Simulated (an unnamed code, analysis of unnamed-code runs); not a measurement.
**In_Si (0) in a 54-atom cell of SiC (F-43m)**

Aim: the structure, spin and electronic states of In_Si in SiC (F-43m) with charge 0. The model is a cell of 54 host atoms with 1 Si taken out and 1 In put in.

Calculated with the unnamed code; plane-wave PAW DFT, PBE; relaxation and single points of a defect supercell.

**1. Starting point**

The cell holds 54 atoms: 26 Si, 27 C and 1 In. Its edges and angles: a = 9.290 Å, b = 9.290 Å, c = 9.290 Å, α = 60.0°, β = 60.0°, γ = 60.0°. It derives from SiC (space group F-43m). Nearest the centre at fractional (0.333, 0.667, 0.667): In35 at 0.00 Å, C18 at 1.90 Å, C36 at 1.90 Å, C30 at 1.90 Å, C34 at 1.90 Å, Si25 at 3.10 Å, Si17 at 3.10 Å, Si13 at 3.10 Å.

Coordinates:

```xyz
54
Lattice="0.0000 6.5691 6.5691 6.5691 0.0000 6.5691 6.5691 6.5691 0.0000" Properties=species:S:1:pos:R:3 pbc="T T T"
Si    0.0000    0.0000    0.0000
C     1.0948    1.0948    1.0948
Si    2.1897    2.1897    0.0000
C     3.2845    3.2845    1.0948
Si    4.3794    4.3794    0.0000
C     5.4742    5.4742    1.0948
Si    2.1897    0.0000    2.1897
C     3.2845    1.0948    3.2845
Si    4.3794    2.1897    2.1897
C     5.4742    3.2845    3.2845
Si    6.5691    4.3794    2.1897
C     7.6639    5.4742    3.2845
Si    4.3794    0.0000    4.3794
C     5.4742    1.0948    5.4742
Si    6.5691    2.1897    4.3794
C     7.6639    3.2845    5.4742
Si    8.7588    4.3794    4.3794
C     9.8536    5.4742    5.4742
Si    0.0000    2.1897    2.1897
C     1.0948    3.2845    3.2845
Si    2.1897    4.3794    2.1897
C     3.2845    5.4742    3.2845
Si    4.3794    6.5691    2.1897
C     5.4742    7.6639    3.2845
Si    2.1897    2.1897    4.3794
C     3.2845    3.2845    5.4742
Si    4.3794    4.3794    4.3794
C     5.4742    5.4742    5.4742
Si    6.5691    6.5691    4.3794
C     7.6639    7.6639    5.4742
Si    4.3794    2.1897    6.5691
C     5.4742    3.2845    7.6639
Si    6.5691    4.3794    6.5691
C     7.6639    5.4742    7.6639
In    8.7588    6.5691    6.5691
C     9.8536    7.6639    7.6639
Si    0.0000    4.3794    4.3794
C     1.0948    5.4742    5.4742
Si    2.1897    6.5691    4.3794
C     3.2845    7.6639    5.4742
Si    4.3794    8.7588    4.3794
C     5.4742    9.8536    5.4742
Si    2.1897    4.3794    6.5691
C     3.2845    5.4742    7.6639
Si    4.3794    6.5691    6.5691
C     5.4742    7.6639    7.6639
Si    6.5691    8.7588    6.5691
C     7.6639    9.8536    7.6639
Si    4.3794    4.3794    8.7588
C     5.4742    5.4742    9.8536
Si    6.5691    6.5691    8.7588
C     7.6639    7.6639    9.8536
Si    8.7588    8.7588    8.7588
C     9.8536    9.8536    9.8536
```

Known beforehand: the electronic dielectric constant, 7.06, and the static one, 10.43, computed on the host (DFPT, PBEsol, on the r2SCAN cell), and a cell off the functional's own equilibrium shifts the ionic part.

The cell's shortest repeat is 9.3 Å.

The total moment is held at 1 μB.

**2. Geometry, PBE**

Each atom starts 0.05 Å or so off its site in a random direction: a symmetric start keeps its symmetry, and would miss off-centre moves and Jahn–Teller distortions. Forces are taken at the zone centre alone. The electron count is odd, so at least one spin is unpaired; this run locks the moment at 1 μB.

q0_M1.relax_smeared/input.yaml reads:

```yaml
crystal:
  lattice:
    - [0.0, 2.18969493, 2.18969493]
    - [2.18969493, 0.0, 2.18969493]
    - [2.18969493, 2.18969493, 0.0]
  atoms:
    - { symbol: Si, position: [0.0, 0.0, 0.0] }
    - { symbol: C, position: [0.25, 0.25, 0.25] }
  supercell: [3, 3, 3]
  defects: [{ substitution: { at: 34, symbol: In } }]
basis:
  ecutwfc: 420
  xc_grid: 2
hamiltonian:
  xc: pbe
  pseudopotentials: { kind: paw, paw: { folder: soft_1 } }
kpoints:
  mp_grid: { grid: [1, 1, 1] }
magnetization:
  spin_polarized: true
  initial_magnetization: 1
  spin_locking: { lock_magnetization: hard }
scf:
  occupations: { method: fermi_dirac, width: 0.01 }
  max_iter: 60
output:
  forces: true
  charged_corrections: { epsilon: 7.06, static_epsilon: 10.43 }
relax:
  f_tol: 0.01
  max_steps: 80
  random_displacement: { amplitude: 0.05, seed: 9666 }
checkpoint:
  write: "../q0_M1.relax_smeared.run"
  compress: false
  write_wavefunctions: true
  write_every: 100000
```

The run is started by

```
$ dft run input.yaml --threads 4 --pin off --max-ram 7536MiB --backend cpu --events-out ev --progress --plain --runs-dir out
```

Numbers of over 12 decimals in the logs are rounded to 6 here.

What it wrote:

```text
[... repeated set-up lines and file paths are left out, and long positions are rounded to six places ...]
Engine: dft, aarch64-unknown-linux-gnu
Pseudopotentials: kind: paw
Pseudopotential: Si, paw, valence charge 4, recommended cutoff 420 eV (normal), soft_1/Si.paw
Pseudopotential: C, paw, valence charge 4, recommended cutoff 420 eV (normal), soft_1/C.paw
Pseudopotential: In, paw, valence charge 13, recommended cutoff 420 eV (normal), soft_1/In.paw
Functional definition: PBE
  parameter kappa = 0.804
  parameter beta = 0.066725
  exchange = pbe_x(kappa = kappa, mu = beta*pi^2/3)
  correlation = pbe_c(beta = beta)
Crystal: 54 atoms, lattice volume = 566.950 Å³
Basis set: ecut = 420 eV, 11017 PW (Γ), exchange–correlation on 128×128×128 points (8 copies of the dense FFT grid, shifted against one another)
Bands: 167, of which v1, the nominal top of the filled ones, is band 113 counted from 1 (112 counted from 0)
Symmetry: 1 space group operations
k-points: 1
Non-local potential: Si, projectors of the file, l = 0: 2, l = 1: 2, l = 2: 1
Non-local potential: C, projectors of the file, l = 0: 2, l = 1: 2, l = 2: 1
Non-local potential: In, projectors of the file, l = 0: 2, l = 1: 2, l = 2: 2, l = 3: 1
PAW form: soft (Blöchl's): semilocal exchange-correlation on the pseudo side does not see the compensation charge
PAW one-centre angular grid: Si, 110 points (default); XC on 64 Gauss nodes
PAW one-centre angular grid: C, 110 points (default); XC on 64 Gauss nodes
PAW one-centre angular grid: In, 590 points (default); XC on 64 Gauss nodes
Initial density: superposition of atomic densities (chi_scale 0.1, normalization cell, long waves kept (reshape's long-wave potential 0.17 eV rms))
Starting moments: Σ|m| = 1 μB on 54 of 54 sites
Initial wavefunctions: pseudopotential atomic-orbital guess
Functional: x = pbe(κ = 0.804, μ = 0.219515), c = pbe(β = 0.066725)
SCF iter   1: F=—  HF=-28948.447298 eV  |F-HF|=—  |Δ(HF+E_count)|=         —  Δρ=7.87e-2 (↑7.87e-2 ↓7.70e-2)  dr2=1.77e2  dr2_m=1.62e-2  M=1.000 μB ∫|m|=1.004 μB  β_m=0.30  ethr=3.10e-3  ⟨swp⟩=6.0  Hψ=1504  notcnv=0  defer=42
preconditioner: auto → Resta (q_TF=auto, 2.339 Å⁻¹)  ε∞=4.3  [insulator: Δε(μ)=0.070 eV  Ē_g=12.858 eV  σ=0.010 eV  W_gap=0.94  n_scr=112 (ndim 8)  ℏωp=23.4 eV  f_vac=0.000  D(μ)=6.19/eV (n_scr^D=26)  ε∞_Penn≈4.3]
spin=Collinear: Resta preconditioning applied to the charge; magnetization (m = ρ↑ − ρ↓) channel mixes plain (no charge-response kernel on spin).
SCF iter   2: F=—  HF=-28909.289527 eV  |F-HF|=—  |Δ(HF+E_count)|=    3.92e1  Δρ=4.42e-2 (↑4.42e-2 ↓4.33e-2)  dr2=5.42e1  dr2_m=4.06e-2  M=1.000 μB ∫|m|=1.021 μB  β_m=0.48  ethr=3.10e-3  ⟨swp⟩=3.0  Hψ=634  notcnv=0  defer=96
SCF iter   3: F=—  HF=-28893.473877 eV  |F-HF|=—  |Δ(HF+E_count)|=    1.58e1  Δρ=1.31e-2 (↑1.24e-2 ↓1.31e-2)  dr2=2.65e0  dr2_m=2.18e-2  M=1.000 μB ∫|m|=1.050 μB  β_m=0.63  ethr=3.10e-3  ⟨swp⟩=3.0  Hψ=631  notcnv=0  defer=96
SCF iter   4: F=—  HF=-28893.358895 eV  |F-HF|=—  |Δ(HF+E_count)|=   1.15e-1  Δρ=8.70e-3 (↑4.77e-3 ↓8.70e-3)  dr2=1.20e0  dr2_m=5.06e-2  M=1.000 μB ∫|m|=1.091 μB  β_m=0.61  ethr=1.18e-3  ⟨swp⟩=2.0  Hψ=416  notcnv=0  defer=96
SCF iter   5: F=—  HF=-28893.256072 eV  |F-HF|=—  |Δ(HF+E_count)|=   1.03e-1  Δρ=2.62e-3 (↑1.37e-3 ↓2.62e-3)  dr2=9.21e-2  dr2_m=5.67e-3  M=1.000 μB ∫|m|=1.081 μB  β_m=0.57  ethr=5.33e-4  ⟨swp⟩=2.0  Hψ=439  notcnv=0  defer=96
SCF iter   6: F=—  HF=-28893.267045 eV  |F-HF|=—  |Δ(HF+E_count)|=   1.10e-2  Δρ=3.35e-3 (↑6.70e-4 ↓3.35e-3)  dr2=1.13e-1  dr2_m=1.34e-2  M=1.000 μB ∫|m|=1.086 μB  β_m=0.57  ethr=4.10e-5  ⟨swp⟩=2.0  Hψ=418  notcnv=0  defer=96
SCF iter   7: F=—  HF=-28893.265838 eV  |F-HF|=—  |Δ(HF+E_count)|=   1.21e-3  Δρ=1.14e-3 (↑4.66e-4 ↓1.14e-3)  dr2=1.16e-2  dr2_m=1.54e-3  M=1.000 μB ∫|m|=1.086 μB  β_m=0.70  ethr=4.10e-5  ⟨swp⟩=2.0  Hψ=325  notcnv=0  defer=96
SCF iter   8: F=—  HF=-28893.269700 eV  |F-HF|=—  |Δ(HF+E_count)|=   3.86e-3  Δρ=4.28e-4 (↑1.40e-4 ↓4.28e-4)  dr2=2.34e-3  dr2_m=1.73e-4  M=1.000 μB ∫|m|=1.090 μB  β_m=0.68  ethr=5.15e-6  ⟨swp⟩=3.0  Hψ=478  notcnv=0  defer=96
SCF iter   9: F=—  HF=-28893.269965 eV  |F-HF|=—  |Δ(HF+E_count)|=   2.64e-4  Δρ=1.07e-4 (↑5.33e-5 ↓1.07e-4)  dr2=8.62e-5  dr2_m=1.97e-5  M=1.000 μB ∫|m|=1.092 μB  β_m=0.74  ethr=1.04e-6  ⟨swp⟩=2.0  Hψ=380  notcnv=0  defer=96
SCF iter  10: F=—  HF=-28893.269998 eV  |F-HF|=—  |Δ(HF+E_count)|=   3.34e-5  Δρ=4.36e-5 (↑2.17e-5 ↓4.36e-5)  dr2=1.72e-5  dr2_m=3.27e-6  M=1.000 μB ∫|m|=1.093 μB  β_m=0.79  ethr=3.83e-8  ⟨swp⟩=2.5  Hψ=464  notcnv=0  defer=96
SCF iter  11: F=—  HF=-28893.270001 eV  |F-HF|=—  |Δ(HF+E_count)|=   2.82e-6  Δρ=2.05e-5 (↑6.05e-6 ↓2.05e-5)  dr2=3.80e-6  dr2_m=5.95e-7  M=1.000 μB ∫|m|=1.094 μB  β_m=0.78  ethr=7.66e-9  ⟨swp⟩=2.0  Hψ=462  notcnv=0  defer=96
SCF iter  12: F=—  HF=-28893.270001 eV  |F-HF|=—  |Δ(HF+E_count)|=   7.04e-8  Δρ=6.96e-6 (↑2.82e-6 ↓6.96e-6)  dr2=4.91e-7  dr2_m=6.73e-8  M=1.000 μB ∫|m|=1.094 μB  β_m=0.83  ethr=1.11e-9  ⟨swp⟩=4.5  Hψ=919  notcnv=0
SCF iter  13: F=—  HF=-28893.270001 eV  |F-HF|=—  |Δ(HF+E_count)|=   4.07e-8  Δρ=2.57e-6 (↑1.07e-6 ↓2.57e-6)  dr2=6.98e-8  dr2_m=8.38e-9  M=1.000 μB ∫|m|=1.094 μB  β_m=0.80  ethr=2.18e-10  ⟨swp⟩=3.0  Hψ=788  notcnv=0
SCF iter  14: F=-28893.270001 eV  HF=-28893.270001 eV  |F-HF|=1.09e-9  |Δ(HF+E_count)|=  4.15e-10  Δρ=5.81e-7 (↑2.56e-7 ↓5.81e-7)  dr2=2.81e-9  dr2_m=5.89e-10  M=1.000 μB ∫|m|=1.094 μB  ethr=3.10e-11  ⟨swp⟩=3.0  Hψ=660  notcnv=0
SCF 1 converged in 14 iterations: F = -28893.270001 eV  dr2 = 2.81e-9
  greatest PAW one-centre occupation: 0.981 electrons in one spin orbital (limit 2), on the In atom at site 34 (counted from 0), in its partial waves of l = 2
relax step   1: F+E_penalty+E_count = -28893.27000115 eV  Δ(F+E_penalty+E_count) = +0.000e0 eV  max|allowed force component| = 6.429e0 eV/Å  Δτ_max = 0.0000 Å  (14 SCF iters, dr2 threshold 2.50e-6 eV, accepted)
[... the SCF cycles and remarks between the steps are left out from here to the last step ...]
relax step   2: F+E_penalty+E_count = -28897.13695174 eV  Δ(F+E_penalty+E_count) = -3.867e0 eV  max|allowed force component| = 1.695e0 eV/Å  Δτ_max = 0.1872 Å  (10 SCF iters, dr2 threshold 1.00e-4 eV, accepted)
relax step   3: F+E_penalty+E_count = -28897.88275274 eV  Δ(F+E_penalty+E_count) = -7.458e-1 eV  max|allowed force component| = 1.666e-1 eV/Å  Δτ_max = 0.0901 Å  (10 SCF iters, dr2 threshold 1.00e-4 eV, accepted)
relax step   4: F+E_penalty+E_count = -28897.89281576 eV  Δ(F+E_penalty+E_count) = -1.006e-2 eV  max|allowed force component| = 1.888e-1 eV/Å  Δτ_max = 0.0227 Å  (9 SCF iters, dr2 threshold 1.73e-6 eV, accepted)
relax step   5: F+E_penalty+E_count = -28897.89866393 eV  Δ(F+E_penalty+E_count) = -5.848e-3 eV  max|allowed force component| = 1.799e-1 eV/Å  Δτ_max = 0.0072 Å  (8 SCF iters, dr2 threshold 2.23e-6 eV, accepted)
relax step   6: F+E_penalty+E_count = -28897.90363482 eV  Δ(F+E_penalty+E_count) = -4.971e-3 eV  max|allowed force component| = 9.057e-2 eV/Å  Δτ_max = 0.0130 Å  (7 SCF iters, dr2 threshold 2.94e-5 eV, accepted)
relax step   7: F+E_penalty+E_count = -28897.90367576 eV  Δ(F+E_penalty+E_count) = -4.094e-5 eV  max|allowed force component| = 1.241e-1 eV/Å  Δτ_max = 0.0122 Å  (7 SCF iters, dr2 threshold 2.08e-6 eV, accepted)
relax step   8: F+E_penalty+E_count = -28897.90600658 eV  Δ(F+E_penalty+E_count) = -2.331e-3 eV  max|allowed force component| = 4.832e-2 eV/Å  Δτ_max = 0.0097 Å  (7 SCF iters, dr2 threshold 3.90e-6 eV, accepted)
relax step   9: F+E_penalty+E_count = -28897.90665530 eV  Δ(F+E_penalty+E_count) = -6.487e-4 eV  max|allowed force component| = 1.063e-2 eV/Å  Δτ_max = 0.0031 Å  (7 SCF iters, dr2 threshold 3.54e-7 eV, accepted)
SCF iter   1: F=—  HF=-28897.906332 eV  |F-HF|=—  |Δ(HF+E_count)|=         —  Δρ=1.10e-4 (↑4.54e-5 ↓1.10e-4)  dr2=1.43e-4  dr2_m=1.27e-5  M=1.000 μB ∫|m|=1.113 μB  β_m=0.30  ethr=2.41e-7  ⟨swp⟩=4.0  Hψ=730  notcnv=0  defer=96
SCF iter   2: F=—  HF=-28897.906320 eV  |F-HF|=—  |Δ(HF+E_count)|=   1.24e-5  Δρ=5.44e-5 (↑3.00e-5 ↓5.44e-5)  dr2=3.11e-5  dr2_m=3.67e-6  M=1.000 μB ∫|m|=1.113 μB  β_m=0.43  ethr=6.34e-8  ⟨swp⟩=1.5  Hψ=389  notcnv=0  defer=96
SCF iter   3: F=—  HF=-28897.906705 eV  |F-HF|=—  |Δ(HF+E_count)|=   3.86e-4  Δρ=2.31e-5 (↑1.27e-5 ↓2.31e-5)  dr2=3.88e-6  dr2_m=8.79e-7  M=1.000 μB ∫|m|=1.113 μB  β_m=0.56  ethr=1.38e-8  ⟨swp⟩=2.0  Hψ=433  notcnv=0  defer=96
SCF iter   4: F=—  HF=-28897.906706 eV  |F-HF|=—  |Δ(HF+E_count)|=   2.02e-7  Δρ=8.08e-6 (↑3.96e-6 ↓8.08e-6)  dr2=3.25e-7  dr2_m=1.31e-7  M=1.000 μB ∫|m|=1.113 μB  β_m=0.73  ethr=1.73e-9  ⟨swp⟩=2.0  Hψ=461  notcnv=0  defer=96
SCF iter   5: F=—  HF=-28897.906706 eV  |F-HF|=—  |Δ(HF+E_count)|=   1.54e-7  Δρ=3.75e-6 (↑1.47e-6 ↓3.75e-6)  dr2=1.27e-7  dr2_m=2.36e-8  M=1.000 μB ∫|m|=1.113 μB  β_m=0.77  ethr=4.44e-11  ⟨swp⟩=4.5  Hψ=973  notcnv=0
iter 6 did not close the SCF: its close was put off for a magnetic moment that had not settled (scf_convergence_deferred on its scf_iter line)
SCF iter   6: F=-28897.906706 eV  HF=-28897.906706 eV  |F-HF|=4.56e-9  |Δ(HF+E_count)|=   5.79e-9  Δρ=7.97e-7 (↑4.28e-7 ↓7.97e-7)  dr2=7.91e-9  dr2_m=1.01e-9  M=1.000 μB ∫|m|=1.113 μB  β_m=0.84  ethr=4.44e-11  ⟨swp⟩=4.0  Hψ=886  notcnv=0
SCF iter   7: F=-28897.906706 eV  HF=-28897.906706 eV  |F-HF|=9.24e-10  |Δ(HF+E_count)|=  2.91e-11  Δρ=2.82e-7 (↑1.57e-7 ↓2.82e-7)  dr2=1.31e-9  dr2_m=9.24e-11  M=1.000 μB ∫|m|=1.113 μB  ethr=3.52e-12  ⟨swp⟩=1.5  Hψ=789  notcnv=0
SCF 10 converged in 7 iterations: F = -28897.906706 eV  dr2 = 1.31e-9
relax step  10: F+E_penalty+E_count = -28897.90670579 eV  Δ(F+E_penalty+E_count) = -5.049e-5 eV  max|allowed force component| = 4.525e-3 eV/Å  Δτ_max = 0.0012 Å  (7 SCF iters, accepted)
NSCF: frozen V_eff on 1 k-points
the band table was solved once a step of the walk had ended and its energy, with any forces and stress, was formed, with the checks that follow a solve (1859 applications of the Hamiltonian). They found nothing against the state; [...]
SCF converged after 7 iterations
Stability checked in part: among states of this total moment the steps that led to this state did not find it unstable. No probe was made; neither looks for a lower state of another moment (fixed_total_moment; see scf.lower_state_search)
Magnetization: 1.0000 μB (113.0000 up, 112.0000 down)
Absolute magnetization: 1.1167 μB (∫|ρ↑−ρ↓|, with the PAW one-centre terms)
Spin contamination: 0.0021 ħ² per cell (⟨S²⟩ above its minimum at these occupations)
Per-site moments (μB) at R_I (Å): [(-4.1196409586030684e-5, 0.781577), (0.00139974, 0.781473), (-4.099248761759535e-5, 0.781591), [... 51 left out ...]
Free energy (F): -28897.906706 eV
Harris-Foulkes:  -28897.906706 eV  (|F-HF|=9.24e-10)
Internal energy: -28897.906425 eV  (E = F + TS)
E sigma→0 (E₀):  -28897.906566 eV
Entropy (-TS):   -0.000281 eV (-0.005 meV/atom)
Fermi energy:    10.133051 (↑ 11.076796, ↓ 10.133018) eV
--- Per-component energies (eV) ---
  E_band       = 794.330442
  E_kinetic    = 3820.793328
  E_local      = -3914.670714  (includes V_loc(G=0)·N_el)
  E_nonlocal   = 1511.289432
  E_hartree    = 1444.152261
  E_xc         = -2937.174815
  E_vxc        = -2973.993916  (∫ρ·V_xc dr)
  E_paw        = -20218.711911  (= ΣΔE_a)
  E_vpaw       = -537.393758  (= ΣTr[D̂ρ^β])
  E_aug_tail   = 0.001470  (compensation charges beyond the density's cutoff)
  E_ewald      = -8603.585476
  E_smearing   = -0.000281  (= −TS)
  E_closure    = 0.000000  (closes the sum)
  Σ components = -28897.906706   (vs F -28897.906706, Δ=0.00e0)
--- Forces (eV/Å), atoms counted from 1 ---
  atom   1  Si    -0.00095648    -0.00028001    -0.00011256
  atom   2  C      0.00020611     0.00086393    -0.00035517
  [... 15 atoms left out ...]
  atom  18  C     -0.00015058    -0.00356028    -0.00042105
  [... 4 atoms left out ...]
  atom  23  Si     0.00039053     0.00452554     0.00019259
  [... 1 atom left out ...]
  atom  25  Si     0.00086907     0.00126073     0.00034800
  [... 4 atoms left out ...]
  atom  30  C     -0.00003502    -0.00394512     0.00006541
  atom  31  Si     0.00087386     0.00045793    -0.00085080
  [... 2 atoms left out ...]
  atom  34  C     -0.00191623    -0.00354420     0.00124913
  atom  35  In     0.00094045     0.00289215    -0.00035984
  atom  36  C     -0.00205504    -0.00432462     0.00018170
  [... 10 atoms left out ...]
  atom  47  Si     0.00073076     0.00055937     0.00158106
  [... 5 atoms left out ...]
  atom  53  Si     0.00178219     0.00017104     0.00030177
  [... 1 atom left out ...]
  max |Σ_I F_I| component: 9.22e-6 eV/Å
--- Band table (eV) ---
  k-point 0 ↑: bands = ["-5.6922", "-4.4501", "-4.3778", "-4.3774", [... 159 left out ...] "17.7094", "17.7096", "18.1648", "18.6475"]
  k-point 0 ↓: bands = ["-5.6672", "-4.3537", "-4.3535", "-4.3499", [... 159 left out ...] "17.7185", "17.7186", "18.2465", "18.6625"]
--- Relaxed structure (10 steps of the walk, 10 accepted, 0 SCFs on fresh bases) ---
  F+E_penalty+E_count = -28897.90670579 eV   max|allowed force component| = 4.525e-3 eV/Å
  atoms:
    - { symbol: Si, position: [-0.000555, 0.000969, 0.000494] }
    - { symbol: C, position: [0.082507, 0.084874, 0.083703] }
    [... 15 atoms left out ...]
    - { symbol: C, position: [0.053262, 0.759331, 0.761129] }
    [... 4 atoms left out ...]
    - { symbol: Si, position: [0.333205, 0.002302, 0.667648] }
    [... 1 atom left out ...]
    - { symbol: Si, position: [0.331835, 0.331598, 0.005080] }
    [... 4 atoms left out ...]
    - { symbol: C, position: [0.428799, 0.379574, 0.763239] }
    - { symbol: Si, position: [0.333488, 0.669805, 0.001860] }
    [... 2 atoms left out ...]
    - { symbol: C, position: [0.426677, 0.759330, 0.387717] }
    - { symbol: In, position: [0.332128, 0.669578, 0.666567] }
    - { symbol: C, position: [0.426721, 0.759350, 0.761171] }
    [... 10 atoms left out ...]
    - { symbol: Si, position: [0.670645, 0.331591, 0.666274] }
    [... 5 atoms left out ...]
    - { symbol: Si, position: [0.667425, 0.669799, 0.667923] }
    [... 1 atom left out ...]
```

Elapsed: 57 s, on 4 threads of Arm Neoverse V1, shared host; peak memory 0.93 GiB; 3.7 min of CPU time.

Step by step:

| step | energy less that of the first step (eV) | largest force component (eV/Å) |
| --- | --- | --- |
| 1 | 0.0000 | 6.4286 |
| 2 | -3.8670 | 1.6951 |
| 3 | -4.6128 | 0.1666 |
| 4 | -4.6228 | 0.1888 |
| 5 | -4.6287 | 0.1799 |
| 6 | -4.6336 | 0.0906 |
| 7 | -4.6337 | 0.1241 |
| 8 | -4.6360 | 0.0483 |
| 9 | -4.6367 | 0.0106 |
| 10 | -4.6367 | 0.0045 |

The atoms that moved most (Å, from the sites as typed, ahead of the random displacement, the mean shift of all atoms taken out):

| atom | dx | dy | dz | length |
| --- | --- | --- | --- | --- |
| C30 | -0.167 | 0.167 | -0.167 | 0.289 |
| C36 | 0.125 | 0.140 | 0.125 | 0.225 |
| C18 | 0.124 | -0.124 | -0.139 | 0.224 |
| C34 | -0.139 | -0.124 | 0.124 | 0.224 |
| Si47 | -0.024 | 0.024 | 0.012 | 0.036 |
| Si25 | 0.012 | 0.024 | -0.024 | 0.036 |
| Si29 | -0.024 | -0.012 | -0.024 | 0.036 |
| Si31 | 0.023 | 0.014 | 0.019 | 0.032 |

The largest force component ends at 0.0045 eV/Å, within the tolerance of 0.01 eV/Å. The energy fell by 4.64 eV, counted from the randomly displaced start.

Neighbours of In35 at the end:

| atom | distance (Å) |
| --- | --- |
| C34 | 2.115 |
| C18 | 2.115 |
| C36 | 2.116 |
| C30 | 2.200 |
| Si23 | 3.101 |
| Si21 | 3.101 |
| Si5 | 3.101 |
| Si51 | 3.122 |
| Si13 | 3.122 |
| Si53 | 3.122 |
| Si33 | 3.122 |
| Si31 | 3.122 |
| Si17 | 3.122 |
| Si29 | 3.142 |
| Si25 | 3.142 |
| Si47 | 3.142 |

(Continued in part 2 of 2.)

[Logs are printed without paths, hosts, clocks, repeated set-up lines and the standing remarks that a program may print on its own settings, such as how far it seeks lower states.]

[Hosts, paths, dates, database ids (printed as entryN), source tags and the programs' standing remarks are cut or masked in the printed files.]

[A defect's name tells the site on which it was built; relaxed atoms can leave that site.]

[For some hosts the program warned that the k-mesh of the response run may be too coarse for force constants and the static dielectric constant; such warnings are not shown here.]
